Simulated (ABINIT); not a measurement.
**Excitons of RbCl (Fm-3m): kernels and approximations**

Wanted: excitons and ε₂ of RbCl (Fm-3m), with cost.

Method: PBE and many-body steps on it, plane waves, in ABINIT 10.8.3.

## 1. Starting point

The structure is cubic, space group Fm-3m (No. 225). Conventional cell: a = 6.579 Å, b = 6.579 Å, c = 6.579 Å, α = 90.00°, β = 90.00°, γ = 90.00°. Rb has 6 Cl at 3.29 Å nearest. Cl has 6 Rb at 3.29 Å nearest. Farther neighbours and most contacts between anions are not listed.

The cell and positions come from the Crystallography Open Database and are kept as given unless a step says otherwise.

## 2. Empty states on the mesh, 4×4×4 mesh, 406 bands

This step: ABINIT 10.8.3; DFT, PBE, plane waves, norm-conserving pseudopotentials.

The sums over transitions need many empty states on a uniform mesh; this step solves for them.

File run.abi:

```
acell 3*1.0 Angstrom
rprim 
  -0.000000000000 3.289500000000 3.289500000000
  3.289500000000 -0.000000000000 3.289500000000
  3.289500000000 3.289500000000 -0.000000000000
ntypat 2
znucl 37 17
natom 2
typat 1 2
xred 
  0.000000000000 0.000000000000 0.000000000000
  0.500000000000 0.500000000000 0.500000000000
pp_dirpath "pseudos"
pseudos "Rb.upf, Cl.upf"
ecut 25
ngkpt 4 4 4
nshiftk 1
shiftk 0 0 0
kptopt 1
chksymbreak 0
irdden 1
istwfk *1
nband 406
prtvol 0
optdriver 6
gwr_task "HDIAGO"
paral_kgb 0
occopt 1
indata_prefix "in"
outdata_prefix "out"
tmpdata_prefix "tmp"
```

On the command line:

```console
$ OMP_NUM_THREADS=1 mpirun -n 4 abinit run.abi > log
```

Log:

```text
.Version 10.8.3 of ABINIT. v10.8.2 released Aug 2026.

 Symmetries : space group Fm -3 m (#225); Bravais cF (face-center cubic)
[... echo of the input left out ...]
== DATASET  1 ==================================================================
-   mpi_nproc: 4, omp_nthreads: 1 (-1 if OMP is not activated)

--- !DatasetInfo
iteration_state: {dtset: 1, }
dimensions: {natom: 2, nkpt: 8, mband: 406, nsppol: 1, nspinor: 1, nspden: 1, mpw: 2884, }
cutoff_energies: {ecut:  25.0, pawecutdg:  -1.0, }
[...]
Direct band gap semiconductor
 Fundamental gap:     5.003 (eV)
   VBM:    -1.409 (eV) at k: [ 0.0000E+00,  0.0000E+00,  0.0000E+00]
   CBM:     3.594 (eV) at k: [ 0.0000E+00,  0.0000E+00,  0.0000E+00]
 Direct gap:         5.003 (eV) at k: [ 0.0000E+00,  0.0000E+00,  0.0000E+00]

== END DATASET(S) ==============================================================
================================================================================

 -outvars: echo values of variables after computation  --------
           etotal      0.0000000000E+00
            nband         406
             nkpt           8
          spgroup         225
 [... the other variables as echoed above ...]

 Calculation completed.
```

Run time: 46 s. Hardware: 4 MPI ranks of Arm Neoverse V1, shared host; peak memory 2 GiB.

Numbers from this step:

```
gap                                                           : 5.003 eV
k of the valence top                                          : 0, 0, 0
k of the conduction bottom                                    : 0, 0, 0
least direct gap                                              : 5.003 eV
k points computed                                             : 8
lowest point of the top converged band, above the valence top : 175.3889 eV
```

On this mesh the gap is 5.003 eV.

The density comes from a self-consistent run that is not shown.

## 3. Screening, 4×4×4 mesh, 398 bands, screening to 239.5 eV

The RPA dielectric matrix is built and inverted for each q.

This step: RPA screening on PBE, plane waves, norm-conserving pseudopotentials.

run.abi: that of step 2 with these lines changed.

```diff
@@ -20,10 +20,11 @@
 chksymbreak 0
-irdden 1
 istwfk *1
-nband 406
-prtvol 0
-optdriver 6
-gwr_task "HDIAGO"
-paral_kgb 0
 occopt 1
+irdwfk 1
+optdriver 3
+nband 398
+ecuteps 8.8
+inclvkb 2
+awtr 1
+symchi 1
 indata_prefix "in"
```

Log:

```text
.Version 10.8.3 of ABINIT. v10.8.2 released Aug 2026.

 Symmetries : space group Fm -3 m (#225); Bravais cF (face-center cubic)
[... echo of the input left out ...]
== DATASET  1 ==================================================================
-   mpi_nproc: 4, omp_nthreads: 1 (-1 if OMP is not activated)

--- !DatasetInfo
iteration_state: {dtset: 1, }
dimensions: {natom: 2, nkpt: 8, mband: 398, nsppol: 1, nspinor: 1, nspden: 1, mpw: 2884, }
cutoff_energies: {ecut:  25.0, pawecutdg:  -1.0, }
[...]
--------------------------------------------------------------------------------
[... chi0 elements left out ...]
 For q-point:  0.000010 0.000020 0.000030
  dielectric constant =   2.1892
  dielectric constant without local fields =   2.6009

  Average fulfillment of the sum rule on Im[epsilon] for q-point    1 :     93.29  [%]
[... wings left out ...]
  q-point number  2        q = ( 0.250000, 0.000000, 0.000000) [r.l.u.]
--------------------------------------------------------------------------------
[... chi0 elements left out ...]
  Average fulfillment of the sum rule on Im[epsilon] for q-point    2 :     94.74  [%]

 [... 6 further q-points ...]
```

It took 3.9 min on 4 MPI ranks; peak memory 2.3 GiB.

Numbers from this step:

* ε∞ with local fields, on this mesh, along the program's q direction: 2.189
* the same without local fields: 2.601
* plasma frequency: 17.60 eV
* plane waves in the screening matrix: 609

Local fields lower ε∞ by 16 %.

## 4. Self-energy, 4×4×4 mesh, 398 bands, screening to 239.5 eV

The self-energy is evaluated for the states that the input lists, and the levels follow from it, in one-shot runs by the linearised quasiparticle equation.

This step: G0W0 on PBE, plane waves, norm-conserving pseudopotentials.

run.abi: that of step 3 with these lines changed.

```diff
@@ -23,8 +23,15 @@
 irdwfk 1
-optdriver 3
+optdriver 4
 nband 398
+gwcalctyp 0
+ecutsigx 25
+symsigma 1
+nkptgw 1
+kptgw 
+  0.0000000000 0.0000000000 0.0000000000
+bdgw 
+  6 12
 ecuteps 8.8
-inclvkb 2
-awtr 1
-symchi 1
+irdscr 1
+ppmodel 1
 indata_prefix "in"
```

Log:

```text
.Version 10.8.3 of ABINIT. v10.8.2 released Aug 2026.

 Symmetries : space group Fm -3 m (#225); Bravais cF (face-center cubic)
[... echo of the input left out ...]
== DATASET  1 ==================================================================
-   mpi_nproc: 4, omp_nthreads: 1 (-1 if OMP is not activated)

--- !DatasetInfo
iteration_state: {dtset: 1, }
dimensions: {natom: 2, nkpt: 8, mband: 398, nsppol: 1, nspinor: 1, nspden: 1, mpw: 2884, }
cutoff_energies: {ecut:  25.0, pawecutdg:  -1.0, }
[...]
10   6.578  -7.734  -3.429  -2.951   0.871  -0.148  -6.554   1.180   7.758
       11   6.578  -7.734  -3.429  -2.951   0.871  -0.148  -6.554   1.180   7.758
       12   6.578  -7.734  -3.429  -2.951   0.871  -0.148  -6.554   1.180   7.758

== END DATASET(S) ==============================================================
================================================================================

 -outvars: echo values of variables after computation  --------
           etotal      0.0000000000E+00
            nband         398
             nkpt           8
          spgroup         225
 [... the other variables as echoed above ...]

 Calculation completed.
```

Run time: 99 s. Hardware: 4 MPI ranks; peak memory 2.8 GiB; 6.6 min of CPU time.

Numbers from this step:

```yaml
g0w0_gap_on_the_points_computed: 7.898 eV
starting_gap_on_the_mesh: 5.003 eV
k_of_the_valence_top: 0, 0, 0
k_of_the_conduction_bottom: 0, 0, 0
least_direct_g0w0_gap_on_the_computed_points: 7.898 eV
```

The gap on the mesh goes from 5.00 eV to 7.90 eV, a correction of +2.90 eV.

The gap opens by 2.895 eV; the next steps shift the empty bands rigidly by 2.895 eV.

## 5. Excitons

Optical absorption needs the electron-hole interaction, solved here in a basis of vertical transitions on the mesh.

This step: Bethe-Salpeter equation on PBE with a scissors shift, plane waves, norm-conserving pseudopotentials.

run.abi: that of step 4 with these lines changed.

```diff
@@ -23,15 +23,17 @@
 irdwfk 1
-optdriver 4
-nband 398
-gwcalctyp 0
-ecutsigx 25
-symsigma 1
-nkptgw 1
-kptgw 
-  0.0000000000 0.0000000000 0.0000000000
-bdgw 
-  6 12
-ecuteps 8.8
+optdriver 99
+bs_calctype 1
+mbpt_sciss 2.895 eV
+bs_loband 6
+nband 14
+bs_exchange_term 1
+bs_coulomb_term 11
+bs_coupling 0
+bs_algorithm 1
+bs_freq_mesh 0 14 0.1 eV
+zcut 0.15 eV
+ecuteps 4
+ecutwfn 12.5
+inclvkb 2
 irdscr 1
-ppmodel 1
 indata_prefix "in"
```

Log:

```text
.Version 10.8.3 of ABINIT. v10.8.2 released Aug 2026.

 Symmetries : space group Fm -3 m (#225); Bravais cF (face-center cubic)
[... echo of the input left out ...]
== DATASET  1 ==================================================================
-   mpi_nproc: 4, omp_nthreads: 1 (-1 if OMP is not activated)

--- !DatasetInfo
iteration_state: {dtset: 1, }
dimensions: {natom: 2, nkpt: 8, mband: 14, nsppol: 1, nspinor: 1, nspden: 1, mpw: 1036, }
cutoff_energies: {ecut:  12.5, pawecutdg:  -1.0, }
electrons: {nelect:   1.60000000E+01, charge:   0.00000000E+00, occopt:   1.00000000E+00, tsmear:   1.00000000E-02, }

 Exciton: Calculation of dielectric properties by solving the Bethe-Salpeter equation
 in frequency domain and reciprocal space on a transitions basis set.
 Based on a program developed by L. Reining, V. Olevano, F. Sottile,
 S. Albrecht, and G. Onida. Incorporated in ABINIT by M. Giantomassi.

.Using double precision arithmetic ; gwpc =  8

[... cell and pseudopotentials left out ...]
--------------------------------------------------------------------------------

 ==== K-mesh for the wavefunctions ====
 Number of points in the irreducible wedge :     8
[... list of points left out ...]
 Together with 48 symmetry operations and time-reversal symmetry
 yields    64 points in the full Brillouin Zone.

 ==== Q-mesh for the screening function ====
 Number of points in the irreducible wedge :     8
[... list of points left out ...]
 Together with 48 symmetry operations and time-reversal symmetry
 yields    64 points in the full Brillouin Zone.

 vcoul_init : cutoff-mode = AUXILIARY_FUNCTION
 q-points for optical limit:   1
     1)      0.000010    0.000020    0.000030
 setmesh: FFT mesh size selected  =    24x   24x   24
          total number of points  =        13824

 ==== Fundamental parameters for the solution of the Bethe-Salpeter equation: ====
 Algorithm: Direct diagonalization.
 Dimension of the v, W matrices,  npweps  = 169
 Cutoff for the wavefunctions,    npwwfn  = 965
 Number of k-points in the IBZ,   nkibz   = 8
 Highest empty band included,     nband   = 14
 === Spin UP ===
 Number of resonant transitions          1152
 Lowest occupied state                   6
 Highest occupied state                  8
 Lowest unoccupied state                 9
 Highest unoccupied state                14
 Minimum frequency [eV]           Emin    =   0.00
 Maximum frequency [eV]           Emax    =  14.00
 Frequency step [eV]              dE      =   0.10
 Lorentzian broadening [eV]       eta     =   0.15
 RPA L0 with KS energies and KS wavefunctions
 Scissors operator energy [eV] =          2.90
 Local fields effects (v term) included
 Excitonic effects (W term) included
 Full W_GG' included
 W is read from an external SCR file
 Resonant-only calculation (Hermitian case)

 Calculating epsilon_Macro(q-->0,w), along the following directions:
 q = (  1.142400  0.000000  0.000000) [r.l.u.]
 q = (  0.000000  1.142400  0.000000) [r.l.u.]
 q = (  0.000000  0.000000  1.142400) [r.l.u.]
 q = (  0.000000  0.989348  0.989348) [r.l.u.]
 q = (  0.989348  0.000000  0.989348) [r.l.u.]
 q = (  0.989348  0.989348  0.000000) [r.l.u.]
 Number of electrons calculated from density =   15.9965; Expected =   16.0000
 average of density, n =  0.033297
 r_s =    1.9283
 omega_plasma =   17.6019 [eV]

. Writing resonant excitonic Hamiltonian on file out_BSR; file size=   0.01 [Gb].
 Direct diagonalization of the resonant excitonic Hamiltonian, Matrix size= 1152
. Using LAPACK sequential version.
 Excitonic eigenvalues in eV up to n=   32
   6.64673   6.64986   6.65013   7.58712   7.59764   7.59861   7.91355   7.93858
   7.95395   7.98722   8.01267   8.02379   8.02511   8.07868   8.08304   8.09143
   8.09646   8.09851   8.10731   8.11237   8.13187   8.15714   8.24824   8.24978
   8.25072   8.28625   8.28680   8.30474   8.30760   8.31900   8.32736   8.34507

 First excitonic eigenvalue=    6.65 [eV]
 Last  excitonic eigenvalue=   14.37 [eV]

 GW  direct gap       7.90  0.00 [eV]
 EXC direct gap       6.65  0.00 [eV]
 EXC binding energy   1.25  0.00 [eV]

 Excitonic eigenvalues up to the GW energy gap [eV]
  1 (  6.65  0.00)
  2 (  6.65  0.00)
  3 (  6.65  0.00)
  4 (  7.59  0.00)
  5 (  7.60  0.00)
  6 (  7.60  0.00)

 Macroscopic dielectric function:
 omega [eV] <KS_RPA_nlf>  <GW_RPA_nlf>  <BSE>
   0.0000   1.9773   0.0000   1.7261   0.0000   1.8716   0.0000
   0.1000   1.9774   0.0004   1.7262   0.0002   1.8717   0.0003
   0.2000   1.9779   0.0009   1.7264   0.0003   1.8720   0.0006
   0.3000   1.9786   0.0013   1.7266   0.0005   1.8726   0.0010
   0.4000   1.9797   0.0018   1.7270   0.0007   1.8733   0.0013
   0.5000   1.9810   0.0023   1.7276   0.0009   1.8743   0.0016
   0.6000   1.9827   0.0027   1.7282   0.0010   1.8755   0.0020
   0.7000   1.9846   0.0032   1.7290   0.0012   1.8769   0.0023
   0.8000   1.9869   0.0037   1.7298   0.0014   1.8786   0.0026
   0.9000   1.9895   0.0042   1.7308   0.0016   1.8804   0.0030

 Writing KS-RPA macroscopic dielectric function without local fields to file: out_RPA_NLF_MDF
 Writing GW-RPA macroscopic dielectric function without local fields to file: out_GW_NLF_MDF
 Writing EXC Macroscopic dielectric function to file: out_EXC_MDF

== END DATASET(S) ==============================================================
================================================================================

 -outvars: echo values of variables after computation  --------
           etotal      0.0000000000E+00
            nband          14
             nkpt           8
          spgroup         225
 [... the other variables as echoed above ...]

 Calculation completed.
```

Wall time 48 s (4 MPI ranks); peak memory 0.37 GiB.

Numbers from this step:

```yaml
direct_gap_of_the_transition_levels: 7.898 eV
transitions_in_the_window: 1152
first_strong_exciton_over_a_fiftieth_of_the_strongest_listed: 6.647 eV
lowest_state: 6.647 eV
binding_of_the_lowest_state_below_the_direct_gap: 1.251 eV
coulomb_term_of_one_mesh_cell: 1.127 eV
```

The binding is 1.1 times the screened Coulomb term of one mesh cell (1.13 eV), so it is not shown settled.

The lowest state lies at 6.647 eV, 1.251 eV under the direct gap.

Lines within 3 meV are set at the lowest of them, and the highest group, which the list may cut short, is left out. Exciton lines, with heights relative to the strongest:

```tsv
position (eV)	lines merged	oscillator strength, relative
6.647	1	39
6.650	2	72
7.587	1	56
7.598	2	100
7.913	1	0.2
7.939	1	4.9
7.954	1	4.5
7.987	1	14
8.013	1	0.0
8.024	2	0.1
8.079	1	0.0
8.083	1	0.0
```

The ε₂ has structure finer than the step of the table below, so its rows give means over 0.5 eV, whole bins alone (the curve runs from 0 to 13.9 eV). Peaks (eV: height): BSE 6.70: 2.51, 7.60: 3.97, 9.10: 1.82, 9.90: 1.94, 10.60: 3.00, 11.10: 2.80, 12.60: 2.74; no electron-hole interaction 9.30: 2.88, 11.10: 3.90, 12.50: 3.70, 13.60: 3.90; Kohn-Sham, no shift 6.40: 2.85, 8.20: 3.93, 9.60: 3.70, 10.70: 3.91.

Mean over the three Cartesian directions of q; broadening 0.15 eV; transition window only. Limits: finite bands, cutoff and mesh; no spin-orbit coupling; exciton not shown settled in the k mesh. The ε₂ by photon energy; means over each step:

```tsv
photon energy (eV)	BSE	no electron-hole interaction	Kohn-Sham, no shift
0.5	0.00164	8.6e-4	0.00227
1.0	0.00336	0.00176	0.00468
1.5	0.00524	0.00270	0.00733
2.0	0.00739	0.00370	0.0105
2.5	0.00998	0.00484	0.0145
3.0	0.0132	0.00612	0.0199
3.5	0.0175	0.00762	0.0282
4.0	0.0236	0.00941	0.0437
4.5	0.0330	0.0116	0.100
5.0	0.0494	0.0146	0.378
5.5	0.0856	0.0184	0.198
6.0	0.220	0.0239	0.602
6.5	1.49	0.0329	1.97
7.0	0.961	0.0513	1.39
7.5	2.39	0.144	2.30
8.0	1.40	0.369	2.95
8.5	1.33	0.211	1.93
9.0	1.48	0.961	1.37
9.5	1.42	1.80	2.71
10.0	1.62	1.60	2.96
10.5	2.19	2.28	3.29
11.0	2.29	3.14	1.90
11.5	2.22	1.58	1.05
12.0	1.60	1.41	0.460
12.5	2.36	3.02	0.131
13.0	1.28	2.89	0.0687
13.5	0.986	3.36	0.0457
```

## 6. Triplet (no exchange term)

run.abi: that of step 5 with these lines changed.

```diff
@@ -27,4 +27,4 @@
 bs_loband 6
-nband 14
-bs_exchange_term 1
+nband 12
+bs_exchange_term 0
 bs_coulomb_term 11
@@ -32,3 +32,3 @@
 bs_algorithm 1
-bs_freq_mesh 0 14 0.1 eV
+bs_freq_mesh 0 12 0.1 eV
 zcut 0.15 eV
```

Log:

```text
.Version 10.8.3 of ABINIT. v10.8.2 released Aug 2026.

 Symmetries : space group Fm -3 m (#225); Bravais cF (face-center cubic)
[... echo of the input left out ...]
== DATASET  1 ==================================================================
-   mpi_nproc: 4, omp_nthreads: 1 (-1 if OMP is not activated)

--- !DatasetInfo
iteration_state: {dtset: 1, }
dimensions: {natom: 2, nkpt: 8, mband: 12, nsppol: 1, nspinor: 1, nspden: 1, mpw: 1036, }
cutoff_energies: {ecut:  12.5, pawecutdg:  -1.0, }
electrons: {nelect:   1.60000000E+01, charge:   0.00000000E+00, occopt:   1.00000000E+00, tsmear:   1.00000000E-02, }

 Exciton: Calculation of dielectric properties by solving the Bethe-Salpeter equation
 in frequency domain and reciprocal space on a transitions basis set.
 Based on a program developed by L. Reining, V. Olevano, F. Sottile,
 S. Albrecht, and G. Onida. Incorporated in ABINIT by M. Giantomassi.

.Using double precision arithmetic ; gwpc =  8

[... cell and pseudopotentials left out ...]
--------------------------------------------------------------------------------

 ==== K-mesh for the wavefunctions ====
 Number of points in the irreducible wedge :     8
[... list of points left out ...]
 Together with 48 symmetry operations and time-reversal symmetry
 yields    64 points in the full Brillouin Zone.

 ==== Q-mesh for the screening function ====
 Number of points in the irreducible wedge :     8
[... list of points left out ...]
 Together with 48 symmetry operations and time-reversal symmetry
 yields    64 points in the full Brillouin Zone.

 vcoul_init : cutoff-mode = AUXILIARY_FUNCTION
 q-points for optical limit:   1
     1)      0.000010    0.000020    0.000030
 setmesh: FFT mesh size selected  =    24x   24x   24
[...]
average of density, n =  0.033297
 r_s =    1.9283
 omega_plasma =   17.6019 [eV]

. Writing resonant excitonic Hamiltonian on file out_BSR; file size=   0.00 [Gb].
 Direct diagonalization of the resonant excitonic Hamiltonian, Matrix size= 768
. Using LAPACK sequential version.
 Excitonic eigenvalues in eV up to n=   32
   6.59131   6.59648   6.59674   7.49291   7.50992   7.51095   7.86981   7.87507
   7.89855   7.90105   8.01717   8.02400   8.02682   8.04816   8.05377   8.06315
   8.06494   8.06703   8.07936   8.08606   8.10308   8.14768   8.21935   8.25304
   8.25588   8.25614   8.27555   8.27675   8.30075   8.30494   8.31761   8.32745

 First excitonic eigenvalue=    6.59 [eV]
 Last  excitonic eigenvalue=   12.86 [eV]

 GW  direct gap       7.90  0.00 [eV]
 EXC direct gap       6.59  0.00 [eV]
 EXC binding energy   1.31  0.00 [eV]

 Excitonic eigenvalues up to the GW energy gap [eV]
  1 (  6.59  0.00)
  2 (  6.60  0.00)
  3 (  6.60  0.00)
[...]
7 (  7.87  0.00)
  8 (  7.88  0.00)

 Macroscopic dielectric function:
 omega [eV] <KS_RPA_nlf>  <GW_RPA_nlf>  <BSE>
   0.0000   1.7869   0.0000   1.5766   0.0000   1.7403   0.0000
   0.1000   1.7870   0.0004   1.5766   0.0001   1.7405   0.0003
   0.2000   1.7874   0.0008   1.5768   0.0003   1.7408   0.0007
[...]
0.8000   1.7954   0.0033   1.5797   0.0012   1.7475   0.0027
   0.9000   1.7977   0.0037   1.5806   0.0014   1.7494   0.0031

 Writing KS-RPA macroscopic dielectric function without local fields to file: out_RPA_NLF_MDF
 Writing GW-RPA macroscopic dielectric function without local fields to file: out_GW_NLF_MDF
 Writing EXC Macroscopic dielectric function to file: out_EXC_MDF

== END DATASET(S) ==============================================================
================================================================================

 -outvars: echo values of variables after computation  --------
           etotal      0.0000000000E+00
            nband          12
             nkpt           8
          spgroup         225
 [... the other variables as echoed above ...]

 Calculation completed.
```

Elapsed: 23 s, on 4 MPI ranks; peak memory 0.34 GiB.

The lowest triplet lies at 6.591 eV; without spin-orbit coupling triplets are dark, so no spectrum is read.

[end of part 1 of 3]

[Paths, hosts, dates, memory and timing lines, banners, echoed tables and standing remarks are left out of the program output.]

[Logs are printed without paths, hosts, clocks, repeated set-up lines and the standing remarks that a program may print on its own settings, such as how far it seeks lower states.]

[Runs of the session that timed out or met a known fault of the program may be left out.]

[Hosts, paths, dates, database ids (printed as entryN), source tags and the programs' standing remarks are cut or masked in the printed files.]

[G0W0 gaps are taken among the corrected bands and points alone; a level outside them can change the order at an edge.]

[Where the unnamed code stands beside ABINIT at settings called matched, ABINIT's density can come from a denser mesh and the files from another edition; pairs whose starting gaps differed by over 0.03 eV were left out, so agreement reads better than it is.]
